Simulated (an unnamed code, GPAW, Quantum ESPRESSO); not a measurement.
# Monolayer T-TaS2: surface electronic structure, part 8 of 9

Aim: the bands that angle-resolved photoemission would see on monolayer T-TaS2, and the vacuum level. The plain 1×1 cell leaves out the charge-density wave that the real sheet forms. Spin–orbit coupling is left out of the bands unless a step names it.

unnamed code, Quantum ESPRESSO 7.5 and GPAW 26.7.0; DFT, LDA, plane-wave PAW, default files, scalar-relativistic (the session's first sound run).

So far, work function, upper face (eV): step 3 (relaxing the atoms, LDA) 5.10; step 4 (bands by layer, LDA) 5.24; step 6 (Quantum ESPRESSO: planar potential) 5.24; step 9 (GPAW, plane waves, LDA, GPAW) 5.25.

**10. GPAW with atomic orbitals**

This step: DFT, LDA, PAW datasets of GPAW, numerical atomic orbitals (LCAO), scalar-relativistic (GPAW 26.7.0).

An atomic-orbital basis pays off in large cells; this run shows what it costs in accuracy.

Contents of run.py:

```python
import json
import numpy as np
from ase import Atoms
from ase.parallel import paropen
from gpaw import GPAW, PW, FermiDirac, Mixer, MixerDif, setup_paths

atoms = Atoms(['S', 'Ta', 'S'],
              cell=[[3.28368, -0.0, -0.0], [-1.64184, 2.84375, 0.0], [-0.0, -0.0, 18.048333]],
              scaled_positions=[[0.333333, 0.666667, 0.584482], [0.666667, 0.333333, 0.5], [-0.0, -0.0, 0.415518]],
              pbc=(True, True, True),
              magmoms=[0.0, -0.6, 0.0])
params = dict(mode='lcao',
              xc='LDA',
              kpts={'size': (12, 12, 1), 'gamma': True},
              occupations=FermiDirac(0.02),
              nbands=-8,
              maxiter=200,
              txt='gs.txt',
              basis='dzp',
              h=0.2,
              mixer=MixerDif(0.05, 8, 80))
atoms.calc = calc = GPAW(**params)
atoms.get_potential_energy()
ef = calc.get_fermi_level()
nk, ns = len(calc.get_ibz_k_points()), calc.get_number_of_spins()
out = dict(free=atoms.get_potential_energy(force_consistent=True), ef=ef, nel=calc.get_number_of_electrons(), cell=atoms.cell[:], frac=atoms.get_scaled_positions(wrap=False),
           eig=[[calc.get_eigenvalues(k, s) for k in range(nk)] for s in range(ns)], forces=atoms.get_forces(apply_constraint=False), moments=atoms.get_magnetic_moments())
out['v'] = calc.get_electrostatic_potential().mean(axis=(0, 1))
out['site_potential'] = calc.get_atomic_electrostatic_potentials()
dos = calc.dos(shift_fermi_level=False)
e = ef + np.arange(-30, 12, 0.05)
out['e'], out['dos'] = e - ef, dos.raw_dos(e, width=0.12)
kpts = [[0.333333, 0.333333, 0.0], [0.316667, 0.316667, 0.0], [0.3, 0.3, 0.0], [0.283333, 0.283333, 0.0], ..., [0.35, 0.3, 0.0]]  # list cut here
bands = calc.fixed_density(kpts=kpts, symmetry='off', txt='bands.txt')
out['band_e'] = [[bands.get_eigenvalues(k, s) for k in range(len(kpts))] for s in range(ns)]
bands.write('bands.gpw', mode='all')
with paropen('out.json', 'w') as f:
    json.dump(out, f, default=lambda a: a.tolist())
```

On the command line:

```console
$ OMP_NUM_THREADS=1 mpirun -n 4 gpaw python run.py > run.log
```

Numbers of over 12 decimals in the logs are rounded to 6 here.

The program printed:

```text
__  _  _
 | _ |_)|_||  |
 |__||  | ||/\| - 26.7.0

units:  Angstrom and eV
cores:  4
OpenMP: True

Versions:

Paths:

Git-hashes:

OMP_NUM_THREADS: 1

Environment variables:
  GPAW_CPUPY:          False
  GPAW_DEBUG:          False
  GPAW_MPI_BACKEND:    cgpaw
  GPAW_MPI_OPTIONS:    None
  GPAW_NO_C_EXTENSION: False
  GPAW_NO_GPU_MPI:     False
  GPAW_TRACE:          False
  GPAW_USE_GPUS:       False

Input parameters:
  mode=LCAO(),
  basis={'default': 'dzp'},
  h=0.2,
  kpts=MonkhorstPack(size=(12, 12, 1), gamma=True),
  maxiter=200,
  mixer=Pulay(name='pulay', nmaxold=8, beta=0.05, weight=80, sigma=0.015, g_ss=None),
  nbands=-8,
  occupations=Occupations(name='fermi-dirac', width=0.02, fixmagmom=False),
  xc=XC(name='LDA')

         S

            Ta

       S

Atoms  # Å, Bohr magnetons
|   | symbol |         x |        y |         z |    initial magnetic moments |
|---|--------|-----------|----------|-----------|-----------------------------|
| 0 |      S | -0.000002 | 1.895834 | 10.548926 | ( 0.0000,  0.0000,  0.0000) |
| 1 |     Ta |  1.641842 | 0.947916 |  9.024166 | ( 0.0000,  0.0000, -0.6000) |
| 2 |      S |  0.000000 | 0.000000 |  7.499407 | ( 0.0000,  0.0000,  0.0000) |

Unit cell  # Å
| periodic |         x |         y |         z |   lengths |     angles |
|----------|-----------|-----------|-----------|-----------|------------|
|      yes |  3.283680 | -0.000000 | -0.000000 |  3.283680 |  90.000000 |
|      yes | -1.641840 |  2.843750 |  0.000000 |  3.283680 |  90.000000 |
|      yes | -0.000000 | -0.000000 | 18.048333 | 18.048333 | 120.000003 |

Number of symmetries: 1
Symmetry operations  # r_c * U_cc + t_c -> r_c
|   | kind |            matrix            |
|---|------|------------------------------|
| 0 |  E   |  1, 0, 0,  0, 1, 0,  0, 0, 1 |

BZ-sampling:
  Number of BZ points: 144
  Number of IBZ points: 74

  Monkhorst-Pack size: [12, 12, 1]
  Monkhorst-Pack shift: [0.041667, 0.041667, 0.0]

K-points  # in reciprocal-cell coordinates
|     |                                coordinates |     weight |
|-----|--------------------------------------------|------------|
|   0 | ( -0.00000000,  -0.00000000,   0.00000000) | 0.00694444 |
|   1 | ( -0.00000000,   0.08333333,   0.00000000) | 0.01388889 |
|   2 | ( -0.00000000,   0.16666667,   0.00000000) | 0.01388889 |
|   3 | ( -0.00000000,   0.25000000,   0.00000000) | 0.01388889 |
|   4 | ( -0.00000000,   0.33333333,   0.00000000) | 0.01388889 |
|   5 | ( -0.00000000,   0.41666667,   0.00000000) | 0.01388889 |
|   6 | ( -0.00000000,   0.50000000,   0.00000000) | 0.00694444 |
|   7 | (  0.08333333,  -0.41666667,   0.00000000) | 0.01388889 |
|   8 | (  0.08333333,  -0.33333333,   0.00000000) | 0.01388889 |
|   9 | (  0.08333333,  -0.25000000,   0.00000000) | 0.01388889 |
| ... |                                            |            |
|  73 | (  0.50000000,   0.50000000,   0.00000000) | 0.00694444 |

basis functions: 55
Spin-components: 2 (collinear spins)
Bands:           21
Projectors:      16
Spin-degeneracy: 1
Datatype:        <class 'complex'>

  Storage: CPU
  Wave functions: 2_735_040 bytes (683_760 per core)

Parallelization:
  kpt:    4
  domain: 1
  band:   1

Density:
  Valence electrons: 25.0
  Components: 2
  Grid points: [16 16 92]
  Charge: 0.0  # |e|

Potential:
  Grid points: [16 16 92]

species:
  S:
    name:    Sulfur
    Z:       16.0
    valence: 6
    core:    10
    charge:  0.0  # [|e|]
    file:    S.LDA.gz
    compensation charges:
      type: gauss
      rc: 0.24  # [Å]
      lmax: 2
    cutoffs:
      filter: 1.77  # [Å]
      core: 1.66  # [Å]
    projectors
    | kind |    occ | energy [eV] | rcut [Å] |
    |------|--------|-------------|----------|
    |   3s |  2.000 |     -17.278 |    0.974 |
    |   3p |  4.000 |      -7.106 |    0.979 |
    |    s |        |       9.933 |    0.974 |
    |    p |        |      20.105 |    0.979 |
    |    d |        |       0.000 |    0.900 |

    LCAO basis set for S:
      Name: dzp
      File: S.dzp.basis.gz
      Number of radial functions: 5
      Number of spherical harmonics: 13
        l=0, rc=5.5156 Bohr: 3s-sz confined orbital
        l=1, rc=6.9375 Bohr: 3p-sz confined orbital
        l=0, rc=3.0469 Bohr: 3s-dz split-valence wave
        l=1, rc=3.9375 Bohr: 3p-dz split-valence wave
        l=2, rc=6.9375 Bohr: d-type Gaussian polarization
      Number of RI-basis functions 0

  Ta:
    name:    Tantalum
    Z:       73.0
    valence: 13
    core:    60
    charge:  0.0  # [|e|]
    file:    Ta.LDA.gz
    compensation charges:
      type: gauss
      rc: 0.42  # [Å]
      lmax: 2
    cutoffs:
      filter: 2.36  # [Å]
      core: 3.45  # [Å]
    projectors
    | kind |    occ | energy [eV] | rcut [Å] |
    |------|--------|-------------|----------|
    |   5s |  2.000 |     -72.979 |    1.365 |
    |   6s |  2.000 |      -5.599 |    1.365 |
    |   5p |  6.000 |     -39.590 |    1.349 |
    |   6p |  0.000 |      -1.483 |    1.349 |
    |   5d |  3.000 |      -3.794 |    1.307 |
    |    d |        |      23.417 |    1.307 |

    LCAO basis set for Ta:
      Name: dzp
      File: Ta.dzp.basis.gz
      Number of radial functions: 11
      Number of spherical harmonics: 29
        l=0, rc=3.4531 Bohr: 5s-sz confined orbital
        l=0, rc=9.2500 Bohr: 6s-sz confined orbital
        l=1, rc=4.1562 Bohr: 5p-sz confined orbital
        l=1, rc=13.0938 Bohr: 6p-sz confined orbital
        l=2, rc=7.7188 Bohr: 5d-sz confined orbital
        l=0, rc=2.2031 Bohr: 5s-dz split-valence wave
        l=0, rc=5.5781 Bohr: 6s-dz split-valence wave
        l=1, rc=2.6094 Bohr: 5p-dz split-valence wave
        l=1, rc=8.1250 Bohr: 6p-dz split-valence wave
        l=2, rc=4.5156 Bohr: 5d-dz split-valence wave
        l=1, rc=9.2500 Bohr: p-type Gaussian polarization
      Number of RI-basis functions 0

Reference energy: -445571.487469  # eV

eigensolver:
  <gpaw.new.lcao.eigensolver.LCAOEigensolver object at 0x8cfab5af8c0>
density mixing:
  Pulay-Mixer
  Linear mixing parameters: 0.05
  Old densities: 8
  Fourier metric: weight=80, sigma=0.015

occupation numbers:
  Fermi-Dirac:
    width: 0.0200  # eV

FastPoissonSolver using
    Stencil: 8*3+1=25 point O(h^6) finite-difference Laplacian
    FFT axes: [np.int64(0), np.int64(1), np.int64(2)]
    FST axes: []

xc functional:
  name: None
interpolation: tri-quintic # 5. degree polynomial

         S

            Ta

       S

Atoms  # Å, Bohr magnetons
|   | symbol |         x |        y |         z |    initial magnetic moments |
[...]
|   4 | ( -0.00000000,   0.33333333,   0.00000000) | 0.01388889 |
|   5 | ( -0.00000000,   0.41666667,   0.00000000) | 0.01388889 |
|   6 | ( -0.00000000,   0.50000000,   0.00000000) | 0.00694444 |
|   7 | (  0.08333333,  -0.41666667,   0.00000000) | 0.01388889 |
|   8 | (  0.08333333,  -0.33333333,   0.00000000) | 0.01388889 |
|   9 | (  0.08333333,  -0.25000000,   0.00000000) | 0.01388889 |
| ... |                                            |            |
|  73 | (  0.50000000,   0.50000000,   0.00000000) | 0.00694444 |

basis functions: 55
Spin-components: 2 (collinear spins)
Bands:           21
Projectors:      16
Spin-degeneracy: 1
Datatype:        <class 'complex'>

  Storage: CPU
  Wave functions: 2_735_040 bytes (683_760 per core)

Parallelization:
  kpt:    4
  domain: 1
  band:   1

Density:
  Valence electrons: 25.0
  Components: 2
  Grid points: [16 16 92]
  Charge: 0.0  # |e|

Potential:
  Grid points: [16 16 92]

species:
  S:
    name:    Sulfur
    Z:       16.0
    valence: 6
    core:    10
    charge:  0.0  # [|e|]
    file:    S.LDA.gz
    compensation charges:
      type: gauss
      rc: 0.24  # [Å]
      lmax: 2
    cutoffs:
      filter: 1.77  # [Å]
      core: 1.66  # [Å]
    projectors
    | kind |    occ | energy [eV] | rcut [Å] |
    |------|--------|-------------|----------|
    |   3s |  2.000 |     -17.278 |    0.974 |
    |   3p |  4.000 |      -7.106 |    0.979 |
    |    s |        |       9.933 |    0.974 |
    |    p |        |      20.105 |    0.979 |
    |    d |        |       0.000 |    0.900 |

    LCAO basis set for S:
      Name: dzp
      File: S.dzp.basis.gz
      Number of radial functions: 5
      Number of spherical harmonics: 13
        l=0, rc=5.5156 Bohr: 3s-sz confined orbital
        l=1, rc=6.9375 Bohr: 3p-sz confined orbital
        l=0, rc=3.0469 Bohr: 3s-dz split-valence wave
        l=1, rc=3.9375 Bohr: 3p-dz split-valence wave
        l=2, rc=6.9375 Bohr: d-type Gaussian polarization
      Number of RI-basis functions 0

  Ta:
    name:    Tantalum
    Z:       73.0
    valence: 13
    core:    60
    charge:  0.0  # [|e|]
    file:    Ta.LDA.gz
    compensation charges:
      type: gauss
      rc: 0.42  # [Å]
      lmax: 2
    cutoffs:
      filter: 2.36  # [Å]
      core: 3.45  # [Å]
    projectors
    | kind |    occ | energy [eV] | rcut [Å] |
    |------|--------|-------------|----------|
    |   5s |  2.000 |     -72.979 |    1.365 |
    |   6s |  2.000 |      -5.599 |    1.365 |
    |   5p |  6.000 |     -39.590 |    1.349 |
    |   6p |  0.000 |      -1.483 |    1.349 |
    |   5d |  3.000 |      -3.794 |    1.307 |
    |    d |        |      23.417 |    1.307 |

    LCAO basis set for Ta:
      Name: dzp
      File: Ta.dzp.basis.gz
      Number of radial functions: 11
      Number of spherical harmonics: 29
        l=0, rc=3.4531 Bohr: 5s-sz confined orbital
        l=0, rc=9.2500 Bohr: 6s-sz confined orbital
        l=1, rc=4.1562 Bohr: 5p-sz confined orbital
        l=1, rc=13.0938 Bohr: 6p-sz confined orbital
        l=2, rc=7.7188 Bohr: 5d-sz confined orbital
        l=0, rc=2.2031 Bohr: 5s-dz split-valence wave
        l=0, rc=5.5781 Bohr: 6s-dz split-valence wave
        l=1, rc=2.6094 Bohr: 5p-dz split-valence wave
        l=1, rc=8.1250 Bohr: 6p-dz split-valence wave
        l=2, rc=4.5156 Bohr: 5d-dz split-valence wave
        l=1, rc=9.2500 Bohr: p-type Gaussian polarization
      Number of RI-basis functions 0

Reference energy: -445571.487469  # eV

eigensolver:
  <gpaw.new.lcao.eigensolver.LCAOEigensolver object at 0x8cfab60cd40>
density mixing:
  Pulay-Mixer
  Linear mixing parameters: 0.05
  Old densities: 8
  Fourier metric: weight=80, sigma=0.015

occupation numbers:
  Fermi-Dirac:
    width: 0.0200  # eV

FastPoissonSolver using
    Stencil: 8*3+1=25 point O(h^6) finite-difference Laplacian
    FFT axes: [np.int64(0), np.int64(1), np.int64(2)]
    FST axes: []

xc functional:
  name: None
interpolation: tri-quintic # 5. degree polynomial

convergence criteria:
- Maximum [total energy] change in last 3 cyles: 0.0005 eV / valence electron
- Maximum integral of absolute [dens]ity change: 0.0001 electrons / valence electron
- Maximum integral of absolute [eigenst]ate change: 4e-08 eV^2 / valence electron
maximum number of iterations: 200

SCF iterations
|iter     |      energy | eigst |  dens |  magmom |
|---------|-------------|-------|-------|---------|
|iter:   1|  -22.700288 |      c|       |  -0.5938|
|iter:   2|  -22.676398 |      c| -1.17 |  -0.5706|
|iter:   3|  -22.570206 |      c| -1.20 |  -0.3221|
|iter:   4|  -22.567263 |      c| -1.57 |  -0.2440|
|iter:   5|  -22.569377c|      c| -1.73 |  -0.1251|
|iter:   6|  -22.568811c|      c| -2.13 |  -0.0971|
|iter:   7|  -22.569445c|      c| -2.28 |  -0.0432|
|iter:   8|  -22.569444c|      c| -2.70 |  -0.0416|
|iter:   9|  -22.569510c|      c| -2.76 |  -0.0334|
|iter:  10|  -22.569622c|      c| -2.86 |  -0.0088|
|iter:  11|  -22.569611c|      c| -3.37 |  -0.0128|
|iter:  12|  -22.569628c|      c| -3.31 |  -0.0022|
|iter:  13|  -22.569628c|      c| -4.04c|  -0.0012|

Converged in 13 steps
Energy contributions relative to reference atoms: (reference = -445571.487469)

Energy contributions:
  Kinetic:          33.175518
  Coulomb:         -33.049902
  Zero:              0.058347
  External:          0.000000
  Xc:              -22.752562
  Entropy:          -0.002059
  Spinorbit:         0.000000
  ----------------------------
  Free energy:     -22.570658
  Extrapolated:    -22.569628

dipole moment: (-3.755402, -9.973968, -0.000021)  # |e|*Ang

Total magnetic moment: (0.000000, 0.000000, -0.001240)

Local magnetic moments
|        x |        y |         z |
|----------|----------|-----------|
| 0.000000 | 0.000000 | -0.000004 |  # S    0
| 0.000000 | 0.000000 | -0.000722 |  # Ta   1
| 0.000000 | 0.000000 | -0.000004 |  # S    2

Fermi level: -0.841
Eigenvalues  # (at kpt = [-0.000, -0.000, 0.000])
| band index |      eig [eV] | occ [0-1] |      eig [eV] | occ [0-1] |
|------------|---------------|-----------|---------------|-----------|
|          0 |       -69.306 |     1.000 |       -69.306 |     1.000 |
|        ... |               |           |               |           |
|          4 |       -15.848 |     1.000 |       -15.848 |     1.000 |
|          5 |       -14.209 |     1.000 |       -14.209 |     1.000 |
|          6 |        -7.368 |     1.000 |        -7.368 |     1.000 |
|          7 |        -4.769 |     1.000 |        -4.769 |     1.000 |
|          8 |        -4.769 |     1.000 |        -4.769 |     1.000 |
|          9 |        -3.551 |     1.000 |        -3.551 |     1.000 |
|         10 |        -1.313 |     1.000 |        -1.313 |     1.000 |
|         11 |        -1.312 |     1.000 |        -1.312 |     1.000 |
|         12 |        -0.740 |     0.006 |        -0.740 |     0.007 |
|         13 |        -0.740 |     0.006 |        -0.740 |     0.007 |
|         14 |        -0.445 |     0.000 |        -0.446 |     0.000 |
|         15 |         3.529 |     0.000 |         3.529 |     0.000 |
|         16 |         3.530 |     0.000 |         3.530 |     0.000 |
|         17 |         5.158 |     0.000 |         5.157 |     0.000 |
|         18 |         5.172 |     0.000 |         5.171 |     0.000 |
|         19 |         6.040 |     0.000 |         6.040 |     0.000 |
|         20 |         9.217 |     0.000 |         9.217 |     0.000 |

No gap
No difference between direct/indirect transitions

Forces  # eV/Ang
|        x |        y |        z |
|----------|----------|----------|
|  0.00002 | -0.00001 |  0.41863 |  # S    0
| -0.00002 |  0.00001 |  0.00227 |  # Ta   1
| -0.00001 |  0.00000 | -0.46052 |  # S    2

```

Numbers from this step:

```
free energy               : -22.57 eV
Fermi energy              : -0.8407 eV
work function, upper face : 5.246 eV
work function, lower face : 5.246 eV
DOS at the Fermi level    : 1.377 states/eV/cell
```

A(k,E), total, spin up over k along the path and E. Zero: Fermi level.

Ten even steps from '0' (0.05 eV⁻¹) to '9' (3.15 eV⁻¹), each cell a mean:
```
023221356542124433310001112310
001443211100000121000134321000
013223200000000000013544444200
231000230000000001365311123652
941000013100000136621000000149
256532223431013652000000000033
001355443466466310000000000210
000002333347974320000000012100
000000000014851123210000131000
000000000135254211233322310000
000000122451014442222344100000
000013334641013556653333300000
001331135323332321133333452100
344212553101111131111222244443
986566323334543346433332235689
235862231244444212324554556532
133224423310001332452235532331
754357762100000024434332233457
554442123210000233332000000145
011100000233333210012200012320
000000000000100000000233332000
000000000000000000000001100000
```
Columns: k along the path (Å⁻¹) from 0 to 3.02; rows upwards: E (eV) from -7.7 to 4.10.

[end of part 8 of 9]

[Logs are printed without paths, hosts, clocks, repeated set-up lines and the standing remarks that a program may print on its own settings, such as how far it seeks lower states.]

[Hosts, paths, dates, database ids (printed as entryN), source tags and the programs' standing remarks are cut or masked in the printed files.]

[Maps of the electrostatic potential energy from the unnamed code leave out the sawtooth potential of an applied field or a dipole correction, so their vacuum need not be flat; work functions include it.]
